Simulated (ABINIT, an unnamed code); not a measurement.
## Quasiparticle gap of MgTe (F-43m) in ABINIT

Aim: the G0W0 gap of MgTe (F-43m) on LDA, step by step.

Calculated with ABINIT 10.8.3; LDA and many-body steps on it, plane waves.

Most raw output is cut from this account.

### Step 1. The starting structure

The structure is cubic, space group F-43m (No. 216). The conventional cell has a = 6.464 Å, b = 6.464 Å, c = 6.464 Å, α = 90.00°, β = 90.00°, γ = 90.00°. Nearest to Mg lie 4 Te at 2.80 Å. Nearest to Te lie 4 Mg at 2.80 Å. Farther neighbours and most contacts between anions are not listed.

The cell and positions are those that the Materials Project relaxed with its own functionals (PBE, PBE+U or r2SCAN), kept fixed. Spin-orbit coupling is left out unless a step names it.

### Step 2. Ground state

This step: ABINIT 10.8.3; DFT, LDA, plane waves, norm-conserving pseudopotentials.

The ground-state density comes first.

Input file run.abi:

```
acell 3*1.0 Angstrom
rprim 
  0.000000000000 3.231998823900 3.231998823900
  3.231998823900 0.000000000000 3.231998823900
  3.231998823900 3.231998823900 0.000000000000
ntypat 2
znucl 12 52
natom 2
typat 1 2
xred 
  0.000000000000 0.000000000000 0.000000000000
  0.750000000000 0.750000000000 0.750000000000
pp_dirpath "pseudos"
pseudos "Mg.upf, Te.upf"
ecut 38
ngkpt 6 6 6
nshiftk 1
shiftk 0 0 0
kptopt 1
chksymbreak 0
nband 18
occopt 1
tolvrs 1e-10
nstep 60
prtwf 0
optforces 0
optstress 0
indata_prefix "in"
outdata_prefix "out"
tmpdata_prefix "tmp"
```

Launch:

```sh
OMP_NUM_THREADS=1 mpirun -n 4 abinit run.abi > log
```

It took 10 s on 4 MPI ranks of Arm Neoverse V2, shared host; peak memory 0.36 GiB; 41 s of CPU time.

Numbers from this step:

* total energy: -4461.9350 eV
* gap: 2.177 eV
* k of the valence top: 0, 0, 0
* k of the conduction bottom: 0, 0, 0
* least direct gap: 2.177 eV

The gap is direct, at Γ.

### Step 3. Bands along the symmetry lines

Levels along a band path, at the cheap level, show where the edges lie and whether the meshes to come will hold them.

Input file run.abi:

```
acell 3*1.0 Angstrom
rprim 
  0.000000000000 3.231998823900 3.231998823900
  3.231998823900 0.000000000000 3.231998823900
  3.231998823900 3.231998823900 0.000000000000
ntypat 2
znucl 12 52
natom 2
typat 1 2
xred 
  0.000000000000 0.000000000000 0.000000000000
  0.750000000000 0.750000000000 0.750000000000
pp_dirpath "pseudos"
pseudos "Mg.upf, Te.upf"
ecut 38
iscf -2
irdden 1
kptopt 0
nkpt 50
kpt 
  0.00000000 0.00000000 0.00000000
  -0.06250000 -0.06250000 0.00000000
  -0.12500000 -0.12500000 0.00000000
  -0.18750000 -0.18750000 0.00000000
  -0.25000000 -0.25000000 0.00000000
  -0.31250000 -0.31250000 0.00000000
  -0.37500000 -0.37500000 0.00000000
  -0.43750000 -0.43750000 0.00000000
  -0.50000000 -0.50000000 0.00000000
  -0.48437500 -0.48437500 0.03125000
  -0.46875000 -0.46875000 0.06250000
  -0.45312500 -0.45312500 0.09375000
  -0.43750000 -0.43750000 0.12500000
  -0.42187500 -0.42187500 0.15625000
  -0.40625000 -0.40625000 0.18750000
  -0.39062500 -0.39062500 0.21875000
  -0.37500000 -0.37500000 0.25000000
  -0.37500000 0.00000000 0.37500000
  -0.32812500 0.00000000 0.32812500
  -0.28125000 0.00000000 0.28125000
  -0.23437500 0.00000000 0.23437500
  -0.18750000 0.00000000 0.18750000
  -0.14062500 0.00000000 0.14062500
  -0.09375000 0.00000000 0.09375000
  -0.04687500 0.00000000 0.04687500
  0.00000000 0.00000000 0.00000000
  0.00000000 0.00000000 0.06250000
  0.00000000 0.00000000 0.12500000
  0.00000000 0.00000000 0.18750000
  0.00000000 0.00000000 0.25000000
  0.00000000 0.00000000 0.31250000
  0.00000000 0.00000000 0.37500000
  0.00000000 0.00000000 0.43750000
  -0.00000000 -0.00000000 0.50000000
  -0.06250000 -0.03125000 0.46875000
  -0.12500000 -0.06250000 0.43750000
  -0.18750000 -0.09375000 0.40625000
  -0.25000000 -0.12500000 0.37500000
  -0.31250000 -0.15625000 0.34375000
  -0.37500000 -0.18750000 0.31250000
  -0.43750000 -0.21875000 0.28125000
  -0.50000000 -0.25000000 0.25000000
  -0.50000000 -0.28125000 0.21875000
  -0.50000000 -0.31250000 0.18750000
  -0.50000000 -0.34375000 0.15625000
  -0.50000000 -0.37500000 0.12500000
  -0.50000000 -0.40625000 0.09375000
  -0.50000000 -0.43750000 0.06250000
  -0.50000000 -0.46875000 0.03125000
  -0.50000000 -0.50000000 0.00000000
istwfk *1
nband 20
nbdbuf 2
tolwfr 1e-08
nstep 40
prtwf 0
prtvol 0
indata_prefix "in"
outdata_prefix "out"
tmpdata_prefix "tmp"
```

Run time: 13 s. Hardware: 4 MPI ranks; peak memory 0.35 GiB.

This step gave:

```yaml
gap: 2.177 eV
k_of_the_valence_top: 0, 0, 0
k_of_the_conduction_bottom: 0, 0, 0
least_direct_gap: 2.177 eV
```

The gap is 2.177 eV, as in the run before at this level.

Electronic bands along the path, in eV, zero at the top of the highest filled band:

```csv
point,band 10,band 11,band 12,band 13,band 14,band 15,band 16,band 17
Γ,-10.28,0.00,0.00,0.00,2.18,5.41,5.41,5.41
halfway,-9.93,-1.95,-0.68,-0.68,3.86,4.07,6.67,7.01
X,-9.51,-3.07,-1.18,-1.18,2.72,3.43,9.50,9.50
halfway,-9.51,-3.00,-1.48,-1.12,2.97,3.88,8.83,8.88
U,-9.52,-2.82,-1.96,-0.96,3.34,5.12,7.79,7.87
jump to K,-9.52,-2.82,-1.96,-0.96,3.34,5.12,7.79,7.87
halfway,-9.91,-2.20,-1.01,-0.22,4.13,5.24,5.83,5.99
Γ,-10.28,0.00,0.00,0.00,2.18,5.41,5.41,5.41
halfway,-10.02,-2.01,-0.23,-0.23,3.28,5.74,5.74,5.96
L,-9.70,-3.25,-0.42,-0.42,3.06,5.47,5.47,7.18
halfway,-9.61,-2.98,-1.48,-0.78,4.21,4.77,6.61,7.14
W,-9.50,-2.71,-1.89,-1.46,4.48,5.54,6.08,6.32
halfway,-9.50,-2.93,-1.51,-1.33,3.38,4.15,7.75,8.12
X,-9.51,-3.07,-1.18,-1.18,2.72,3.43,9.50,9.50
```

### Step 4. Empty states on the mesh, 4×4×4 mesh, 134 bands

The sums over transitions need many empty states on a uniform mesh; this step solves for them.

Input file run.abi:

```
acell 3*1.0 Angstrom
rprim 
  0.000000000000 3.231998823900 3.231998823900
  3.231998823900 0.000000000000 3.231998823900
  3.231998823900 3.231998823900 0.000000000000
ntypat 2
znucl 12 52
natom 2
typat 1 2
xred 
  0.000000000000 0.000000000000 0.000000000000
  0.750000000000 0.750000000000 0.750000000000
pp_dirpath "pseudos"
pseudos "Mg.upf, Te.upf"
ecut 38
ngkpt 4 4 4
nshiftk 1
shiftk 0 0 0
kptopt 1
chksymbreak 0
iscf -2
irdden 1
istwfk *1
nband 134
nbdbuf 12
tolwfr 1e-09
nstep 60
prtvol 0
indata_prefix "in"
outdata_prefix "out"
tmpdata_prefix "tmp"
```

Wall time 31 s (4 MPI ranks); peak memory 0.39 GiB; 2.1 min of CPU time.

Numbers from this step:

| Quantity | Value |
| --- | --- |
| gap | 2.177 eV |
| k of the valence top | 0, 0, 0 |
| k of the conduction bottom | 0, 0, 0 |
| least direct gap | 2.177 eV |
| k points computed | 8 |
| lowest point of the top converged band, above the valence top | 72.6985 eV |

On this mesh the gap is 2.177 eV.

### Step 5. Screening, 4×4×4 mesh, 122 bands, screening to 176.9 eV

The RPA dielectric matrix is built and inverted for each q.

This step: RPA screening on LDA, plane waves, norm-conserving pseudopotentials.

Changes to run.abi since step 4:

```diff
@@ -20,10 +20,11 @@
 chksymbreak 0
-iscf -2
-irdden 1
 istwfk *1
-nband 134
-nbdbuf 12
-tolwfr 1e-09
-nstep 60
-prtvol 0
+occopt 1
+irdwfk 1
+optdriver 3
+nband 122
+ecuteps 6.5
+inclvkb 2
+awtr 1
+symchi 1
 indata_prefix "in"
```

Elapsed: 53 s, on 4 MPI ranks; peak memory 1.4 GiB.

Numbers from this step:

```yaml
eps_infinity_with_local_fields_on_this_mesh_along_the_program_s_q_direction: 6.728
the_same_without_local_fields: 7.865
plasma_frequency: 23.04 eV
plane_waves_in_the_screening_matrix: 339
```

Local fields lower ε∞ by 14 %.

### Step 6. Self-energy, 4×4×4 mesh, 122 bands, screening to 176.9 eV

The self-energy is evaluated for the states that the input lists, and the levels follow from it, in one-shot runs by the linearised quasiparticle equation.

This step: G0W0 on LDA, plane waves, norm-conserving pseudopotentials.

Changes to run.abi since step 5:

```diff
@@ -23,8 +23,15 @@
 irdwfk 1
-optdriver 3
+optdriver 4
 nband 122
+gwcalctyp 0
+ecutsigx 38
+symsigma 1
+nkptgw 1
+kptgw 
+  0.0000000000 0.0000000000 0.0000000000
+bdgw 
+  11 17
 ecuteps 6.5
-inclvkb 2
-awtr 1
-symchi 1
+irdscr 1
+ppmodel 1
 indata_prefix "in"
```

Wall time 11 s (4 MPI ranks); peak memory 1.3 GiB.

Numbers from this step:

- G0W0 gap on the points computed: 3.815 eV
- starting gap on the mesh: 2.177 eV
- k of the valence top: 0, 0, 0
- k of the conduction bottom: 0, 0, 0
- Z at the valence top: 0.786
- Z at the conduction bottom: 0.807
- least direct G0W0 gap on the computed points: 3.815 eV

The gap on the mesh goes from 2.18 eV to 3.81 eV, a correction of +1.64 eV.

Limits: finite bands, cutoff and mesh; exchange with frozen shells missing; no spin-orbit coupling. v1 is the top filled band, c1 the lowest empty one. Levels before and after the correction, in eV, zero at the valence-band top of each column:

```csv
,conduction bottom,valence top
Kohn-Sham,2.18,0.00
G0W0,3.81,0.00
```

```csv
,level,energy (eV)
Kohn-Sham,Γ v3-v1,0.000
Kohn-Sham,Γ c1,2.177
Kohn-Sham,Γ c2-c4,5.411
G0W0,Γ v3-v1,0.000
G0W0,Γ c1,3.815
G0W0,Γ c2-c4,7.294
```

### Step 7. Where the time went

Times are wall times on 4 MPI ranks of Arm Neoverse V2, shared host, good to a factor of about two.

```csv
step,time,share,memory (GiB)
ground state,10 s,9 %,0.36
bands along the symmetry lines,13 s,11 %,0.35
empty states on the mesh,31 s,26 %,0.39
screening,53 s,44 %,1.4
self-energy,11 s,9 %,1.3
```

### Step 8. Results

| Quantity | Value |
| --- | --- |
| LDA gap | 2.18 eV, direct |
| G0W0 gap on the mesh | 3.81 eV |
| GW settings | 4×4×4 mesh, 122 bands, screening to 176.9 eV, Godby-Needs plasmon pole |
| known limits | not at the basis limit; exchange with frozen shells missing; no spin-orbit coupling |

What this shows: G0W0 moves the gap on the mesh from 2.18 eV to 3.81 eV (+1.64 eV), with Z of 0.79 and 0.81 at the edges. Local fields lower the RPA ε∞ on this mesh from 7.86 to 6.73. Only 1 of the mesh's irreducible points was corrected, so a valley elsewhere could overtake. The dearest step here is «screening». Bands and cutoff are finite, so the gap is not at the basis limit. The miss can reach some tenths of an eV and take either sign; the mesh is an error of its own. In the G0W0 run levels were corrected at 1 k point alone, so a gap called «on the mesh» is the least over those, and an edge elsewhere would be missed. The norm-conserving file of at least one element keeps a d shell over frozen s and p shells of the same row. Exchange with those shells is missing from the self-energy, an error of 0.3 to 0.9 eV in cases checked, whose sign depends on which edge lies on those atoms. The many-body steps are scalar-relativistic: spin-orbit coupling is not in them.

[Paths, hosts, dates, memory and timing lines, banners, echoed tables and standing remarks are left out of the program output.]

[Logs are printed without paths, hosts, clocks, repeated set-up lines and the standing remarks that a program may print on its own settings, such as how far it seeks lower states.]

[Runs of the session that timed out or met a known fault of the program may be left out.]

[Hosts, paths, dates, database ids (printed as entryN), source tags and the programs' standing remarks are cut or masked in the printed files.]

[G0W0 gaps are taken among the corrected bands and points alone; a level outside them can change the order at an edge.]

[Where the unnamed code stands beside ABINIT at settings called matched, ABINIT's density can come from a denser mesh and the files from another edition; pairs whose starting gaps differed by over 0.03 eV were left out, so agreement reads better than it is.]
